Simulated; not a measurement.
# From LDA to G0W0: CaTiO3 (Perovskite), part 2 of 2

How far does one-shot GW move the LDA gap of CaTiO3 (Perovskite)?

LDA, then G0W0 on it, plane waves, PAW. Known limits of the many-body steps: finite bands, screening cutoff and k mesh; no spin-orbit coupling in G0W0.

So far. Step 2 (The LDA band structure): Over mesh and path the gap is 2.337 eV, direct, at k = Γ.

In doubt: masses and optical values from hybrid runs of this build are listed as unsure (in some of the runs), which bears on the screening that GW takes from such a start.

### 3. The quasiparticle correction

G0W0 replaces the xc potential by a self-energy built once from the orbitals of the start. Levels are corrected in the window of bands that the input names, at points of the mesh.

This step: G0W0 on LDA, plane waves, PAW.

Contents of input.yaml:

```yaml
crystal:
  lattice:
    - [5.44, 0.0, 0.0]
    - [0.0, 7.639, 0.0]
    - [0.0, 0.0, 5.38]
  atoms:
    - { symbol: Ca, position: [0.0356, 0.25, 0.00648] }
    - { symbol: Ca, position: [0.9644, 0.75, 0.99352] }
    - { symbol: Ca, position: [0.4644, 0.75, 0.50648] }
    - { symbol: Ca, position: [0.5356, 0.25, 0.49352] }
    - { symbol: Ti, position: [0.5, 0.0, 0.0] }
    - { symbol: Ti, position: [0.5, 0.5, 0.0] }
    - { symbol: Ti, position: [0.0, 0.0, 0.5] }
    - { symbol: Ti, position: [0.0, 0.5, 0.5] }
    - { symbol: O, position: [0.9839, 0.25, 0.5711] }
    - { symbol: O, position: [0.0161, 0.75, 0.4289] }
    - { symbol: O, position: [0.5161, 0.75, 0.0711] }
    - { symbol: O, position: [0.4839, 0.25, 0.9289] }
    - { symbol: O, position: [0.2888, 0.0373, 0.2897] }
    - { symbol: O, position: [0.7112, 0.5373, 0.7103] }
    - { symbol: O, position: [0.2112, 0.9627, 0.7897] }
    - { symbol: O, position: [0.7888, 0.4627, 0.2103] }
    - { symbol: O, position: [0.7112, 0.9627, 0.7103] }
    - { symbol: O, position: [0.2888, 0.4627, 0.2897] }
    - { symbol: O, position: [0.7888, 0.0373, 0.2103] }
    - { symbol: O, position: [0.2112, 0.5373, 0.7897] }
kpoints:
  mp_grid: { grid: [4, 2, 4] }
hamiltonian:
  xc: lda
scf:
  occupations: { method: fixed }
gw:
  n_empty_bands: 932
  ecut_chi: 150.0
  qp_bands: [v4, c4]
  qp_kpoints: band_edges
  screening: { model: contour_deformation }
```

Started as:

```bash
> dft run input.yaml --threads 24 --pin off --max-ram 82944MiB --backend cuda --events-out ev --progress --plain --runs-dir out --devices 1 --max-vram 78GiB
```

Numbers of over 12 decimals in the logs are rounded to 6 here.

The log of the run:

```text
GPUs: using 1 of 1 available (devices: 1).
[...]
Crystal: 20 atoms, lattice volume = 223.572 Å³
Basis set: ecut = 420 eV, 4351 PW (Γ)
Bands: 100, of which v1, the nominal top of the filled ones, is band 80 counted from 1 (79 counted from 0)
Symmetry: 8 space group operations
[...]
k-points: 18 of 32
[...]
SCF iter   1: F=—  HF=-23590.719344 eV  |F-HF|=—  |Δ(HF+E_count)|=         —  Δρ=2.01e-2  dr2=8.55e-1  ethr=1.77e-3  ⟨swp⟩=4.1  Hψ=6317  notcnv=0  defer=286
[...]
SCF iter   8: F=-23590.529472 eV  HF=-23590.529472 eV  |F-HF|=2.44e-8  |Δ(HF+E_count)|=   1.34e-7  Δρ=4.55e-6  dr2=5.69e-8  ethr=6.25e-11  ⟨swp⟩=11.4  Hψ=8095  notcnv=0
SCF 1 converged in 8 iterations: F = -23590.529472 eV  dr2 = 5.69e-8
[...]
NSCF: frozen V_eff on 18 k-points
[...]
SCF converged after 8 iterations
[...]
10    84     12.0096   -14.2310    -6.7772   -22.4102  0.7120    13.4651    13.4116  root
    11    77      8.3043   -25.3911     4.5631   -20.5086  0.7127     7.9827     7.9850  root
    11    78      8.3043   -25.3911     4.5631   -20.5086  0.7127     7.9827     7.9850  root
    11    79      8.4240   -25.3873     4.5005   -20.5758  0.7143     8.1111     8.1132  root
    11    80      8.4240   -25.3873     4.5005   -20.5758  0.7143     8.1111     8.1132  root
    11    81     12.0743   -14.0259    -6.9652   -22.4084  0.7107    13.5475    13.4917  root
    11    82     12.0743   -14.0259    -6.9652   -22.4084  0.7107    13.5475    13.4917  root
    11    83     12.1140   -14.1333    -6.9166   -22.4621  0.7102    13.5819    13.5262  root
    11    84     12.1140   -14.1333    -6.9166   -22.4621  0.7102    13.5819    13.5262  root
    12    77      8.2352   -25.6349     4.4370   -20.8998  0.7176     7.9352     7.9370  root
    12    78      8.2352   -25.6349     4.4370   -20.8998  0.7176     7.9352     7.9370  root
    12    79      8.4402   -25.5549     4.5346   -20.7083  0.7138     8.1261     8.1282  root
    12    80      8.4402   -25.5549     4.5346   -20.7083  0.7138     8.1261     8.1282  root
    12    81     11.8962   -14.0530    -6.7268   -22.1878  0.7152    13.3579    13.3043  root
    12    82     11.8962   -14.0530    -6.7268   -22.1878  0.7152    13.3579    13.3043  root
    12    83     12.0395   -14.3013    -6.8323   -22.5396  0.7102    13.5015    13.4455  root
    12    84     12.0395   -14.3013    -6.8323   -22.5396  0.7102    13.5015    13.4455  root
    13    77      8.1913   -25.7534     4.2643   -21.2056  0.7224     7.9062     7.9078  root
    13    78      8.1913   -25.7534     4.2643   -21.2056  0.7224     7.9062     7.9078  root
    13    79      8.5435   -25.5263     4.5568   -20.6589  0.7146     8.2308     8.2328  root
    13    80      8.5435   -25.5263     4.5568   -20.6589  0.7146     8.2308     8.2328  root
    13    81     11.3940   -13.5524    -6.7604   -21.7537  0.7248    12.8845    12.8349  root
    13    82     11.3940   -13.5524    -6.7604   -21.7537  0.7248    12.8845    12.8349  root
    13    83     12.3719   -14.4832    -7.0034   -22.8906  0.7026    13.8359    13.7759  root
    13    84     12.3719   -14.4832    -7.0034   -22.8906  0.7026    13.8359    13.7759  root
    14    77      8.3772   -26.0593     4.4242   -21.3293  0.7233     8.0695     8.0714  root
    14    78      8.3772   -26.0593     4.4242   -21.3293  0.7233     8.0695     8.0714  root
    14    79      8.6545   -25.6406     4.5530   -20.7838  0.7152     8.3488     8.3508  root
    14    80      8.6545   -25.6406     4.5530   -20.7838  0.7152     8.3488     8.3508  root
    14    81     11.1204   -13.0859    -6.9300   -21.4944  0.7297    12.6489    12.5989  root
    14    82     11.1204   -13.0859    -6.9300   -21.4944  0.7297    12.6489    12.5989  root
    14    83     12.4131   -14.8392    -6.9371   -23.2189  0.7062    13.9169    13.8558  root
    14    84     12.4131   -14.8392    -6.9371   -23.2189  0.7062    13.9169    13.8558  root
    15    77      8.3546   -25.4917     4.5754   -20.5958  0.7127     8.0318     8.0340  root
    15    78      8.3546   -25.4917     4.5754   -20.5958  0.7127     8.0318     8.0340  root
    15    79      8.3546   -25.4917     4.5754   -20.5958  0.7127     8.0318     8.0340  root
    15    80      8.3546   -25.4917     4.5754   -20.5958  0.7127     8.0318     8.0340  root
    15    81     12.3271   -13.7582    -7.2057   -22.3819  0.7066    13.8058    13.7451  root
    15    82     12.3271   -13.7582    -7.2057   -22.3819  0.7066    13.8058    13.7451  root
    15    83     12.3271   -13.7582    -7.2057   -22.3819  0.7066    13.8058    13.7451  root
[...]
16    81     12.0977   -14.1087    -6.9229   -22.4456  0.7105    13.5673    13.5116  root
    16    82     12.0977   -14.1087    -6.9229   -22.4456  0.7105    13.5673    13.5116  root
    16    83     12.0977   -14.1087    -6.9229   -22.4456  0.7105    13.5673    13.5116  root
    16    84     12.0977   -14.1087    -6.9229   -22.4456  0.7105    13.5673    13.5116  root
    17    77      8.3373   -25.3215     4.5389   -20.4654  0.7125     8.0178     8.0200  root
    17    78      8.3373   -25.3215     4.5389   -20.4654  0.7125     8.0178     8.0200  root
    17    79      8.3373   -25.3215     4.5389   -20.4654  0.7125     8.0178     8.0200  root
    17    80      8.3373   -25.3215     4.5389   -20.4654  0.7125     8.0178     8.0200  root
    17    81     11.9942   -14.2726    -6.8105   -22.4927  0.7119    13.4577    13.4038  root
    17    82     11.9942   -14.2726    -6.8105   -22.4927  0.7119    13.4577    13.4038  root
    17    83     11.9942   -14.2726    -6.8105   -22.4927  0.7119    13.4577    13.4038  root
    17    84     11.9942   -14.2726    -6.8105   -22.4927  0.7119    13.4577    13.4038  root
```

Elapsed: 46 s, on 1 × NVIDIA GB200 (shared by 2 runs) with 24 threads of Arm Neoverse V2, shared host; peak memory 5 GiB; 2.2 min of CPU time.

This step gave:

| Quantity | Value |
| --- | --- |
| bands summed | 1012 |
| RPA ε∞ on this mesh (eigenvalues) | 6.215, 6.327, 6.471 |
| plane waves in the screening matrix | 923 |
| q-points in the mesh | 32 |
| G0W0 gap over the corrected points | 4.057 eV |
| k of the valence top | 0, 0, 0 |
| k of the conduction bottom | 0, 0, 0 |
| starting gap on the mesh | 2.334 eV |
| Z at the valence top | 0.7258 |
| Z at the conduction bottom | 0.7337 |
| least direct G0W0 gap over the corrected points | 4.057 eV |

Over all 18 irreducible mesh points the G0W0 gap is 4.057 eV, direct, at k = Γ. The LDA gap of this run on the mesh is 2.334 eV. Other states bound it: the two that bound the G0W0 gap lie 2.341 eV apart in LDA, so state for state the correction is 4.057 − 2.341 = +1.716 eV, while gap against gap it is 4.057 − 2.334 = +1.723 eV. The start of this run differs from the step before in mesh (4×4×4 and 4×2×4).

Labels follow the order of the start: v1 is the top filled band, c1 the lowest empty one; levels that stay degenerate share a row, the window can cut a multiplet, doubted levels are not marked in this list, bands outside the window were not corrected, and the list may be a part of the corrected levels. Levels before and after the correction, in eV, zero at the valence-band top of each column:

|  | conduction bottom | valence top |
| --- | --- | --- |
| Kohn-Sham | 2.33 | 0.00 |
| G0W0 | 4.06 | 0.00 |

|  | level | occupation | energy (eV) |
| --- | --- | --- | --- |
| Kohn-Sham | Γ v4 | 2 | -0.084 |
| Kohn-Sham | Γ v3 | 2 | -0.053 |
| Kohn-Sham | Γ v2 | 2 | -0.026 |
| Kohn-Sham | Γ v1 | 2 | 0.000 |
| Kohn-Sham | Γ c1 | 0 | 2.334 |
| Kohn-Sham | Γ c2 | 0 | 2.341 |
| Kohn-Sham | Γ c3 | 0 | 2.422 |
| Kohn-Sham | Γ c4 | 0 | 2.560 |
| G0W0 | Γ v4 | 2 | -0.089 |
| G0W0 | Γ v3 | 2 | -0.079 |
| G0W0 | Γ v2 | 2 | -0.032 |
| G0W0 | Γ v1 | 2 | 0.000 |
| G0W0 | Γ c1 | 0 | 4.090 |
| G0W0 | Γ c2 | 0 | 4.057 |
| G0W0 | Γ c3 | 0 | 4.159 |
| G0W0 | Γ c4 | 0 | 4.325 |

The parts of the quasiparticle energy for the two states that bound the G0W0 gap, in eV on the run's own scale (QP = start + Σx + Σc − Vxc, with Σc at the quasiparticle energy):

| edge | k | band | start | Σx | Σc | Vxc | Z | QP |
| --- | --- | --- | --- | --- | --- | --- | --- | --- |
| valence top | Γ | 80 | 8.669 | −26.198 | 4.342 | −21.571 | 0.726 | 8.384 |
| conduction bottom | Γ | 82 | 11.009 | −13.228 | −6.536 | −21.195 | 0.734 | 12.441 |

### 4. Side by side

Each gap is the least one over the points named; times are wall times on shared hosts, not benchmarks. A G0W0 time includes the run's own self-consistent start. Rows marked * are further runs, not shown as steps, whose inputs differ from the G0W0 step on the same start in the columns given; solver thresholds can differ too. Rows marked ? have an edge level that the program doubts.

| level | mesh | files, cutoff | bands summed, screening | points | gap (eV) | valence top | conduction bottom | least direct gap (eV) | time |
| --- | --- | --- | --- | --- | --- | --- | --- | --- | --- |
| LDA | 4×4×4 | soft_2 PAW, 420 eV | - | mesh and path | 2.337 | Γ | Γ | 2.337 | 1.9 s |
| G0W0@LDA*? | 4×2×4 | soft_2 PAW, 420 eV | 233, 45 eV | all 18 irreducible mesh points | 4.274 | Γ | Γ | 4.274 | 10 s |
| G0W0@LDA* | 4×2×4 | soft_2 PAW, 420 eV | 513, 90 eV | all 18 irreducible mesh points | 4.039 | Γ | Γ | 4.039 | 17 s |
| G0W0@LDA | 4×2×4 | soft_2 PAW, 420 eV | 1012, 150 eV | all 18 irreducible mesh points | 4.057 | Γ | Γ | 4.057 | 46 s |
| G0W0@LDA* | 2×2×2 | soft_2 PAW, 420 eV | 513, 90 eV | all 8 irreducible mesh points | 3.974 | Γ | Γ | 3.974 | 4.3 s |
| G0W0@LDA* | 4×2×4 | soft_2 PAW, 420 eV | 513, 90 eV, plasmon pole | all 18 irreducible mesh points | 4.092 | Γ | Γ | 4.092 | 22 s |

### 5. What came out

```yaml
lda_gap_over_mesh_and_path: 2.337 eV, direct, at k = Γ
g0w0_lda_gap_over_all_18_irreducible_mesh_points: 4.057 eV, direct, at k = Γ
gw_settings: 4×2×4 mesh, 932 empty bands, screening to 150 eV
known_limits: finite bands, screening cutoff and k mesh; no spin-orbit coupling in G0W0
```

**Reading.** Over all 18 irreducible mesh points the G0W0 gap is 4.057 eV, direct, at k = Γ. The LDA gap of this run on the mesh is 2.334 eV. Other states bound it: the two that bound the G0W0 gap lie 2.341 eV apart in LDA, so state for state the correction is 4.057 − 2.341 = +1.716 eV, while gap against gap it is 4.057 − 2.334 = +1.723 eV. The valence state moves by 8.384 − 8.669 = −0.285 eV and the conduction state by 12.441 − 11.009 = +1.432 eV, on the run's own scale; how far single levels stand from their limit in bands is not shown. Both edges that LDA shows over mesh and path lie at k points where levels were corrected. Levels at other points were not corrected, so a lower G0W0 gap elsewhere in the zone is not ruled out. From 233 bands and 45 eV to 1012 bands and 150 eV the gap moves by 4.057 − 4.274 = −0.217 eV (rung by rung 4.274, 4.039, 4.057 eV); bands and screening cutoff rise together, so their parts are not told apart. An edge row is in doubt in the run with 233 bands, so no limit is drawn and it is not known. With the 2×2×2 mesh in place of the 4×2×4 mesh and all else as in the G0W0@LDA row with 513 bands, the gap differs by 3.974 − 4.039 = −0.065 eV, and that of the start by 2.295 − 2.334 = −0.039 eV. With the plasmon pole model in place of the contour deformation model and all else as in the G0W0@LDA row with 513 bands, the gap differs by 4.092 − 4.039 = +0.053 eV. G0W0 on other starts in this series, not shown as steps and not all at these settings: 4.365 eV on HSE06 (4×2×4, soft_2 PAW, 513 bands, 90 eV) and 4.629 eV on PBE0 (4×2×4, soft_2 PAW, 513 bands, 90 eV). The G0W0 runs are scalar-relativistic. G0W0@LDA runs of this series with other atomic data on the same mesh, not shown as steps, give 4.036 eV (hard PAW, 930 eV, 513 bands, screening to 90 eV; the table's row with the same empty bands and screening cutoff has 4.039 eV); where bands and cutoffs differ too, the part of the files is not isolated.

[Paths, hosts, dates, memory and timing lines, banners, echoed tables and standing remarks are left out of the program output.]

[Logs are printed without paths, hosts, clocks, repeated set-up lines and the standing remarks that a program may print on its own settings, such as how far it seeks lower states.]

[Runs of the session that timed out or met a known fault of the program may be left out.]

[Cells called generated may have been cut or substituted from an entry of the Crystallography Open Database or the Materials Project.]

[Hosts, paths, dates, database ids (printed as entryN), source tags and the programs' standing remarks are cut or masked in the printed files.]

[Where an RPA ε∞ is given, it is that of the G0W0 mesh and is not shown converged in it. Names of k-points follow the symmetry that the program found, which can be lower than the space group named. Band edges on a path are those of the sampled points; other points can move an edge, and change direct to indirect where valleys lie close.]

[Hybrid gaps are those of their k-mesh and are not shown converged in it.]
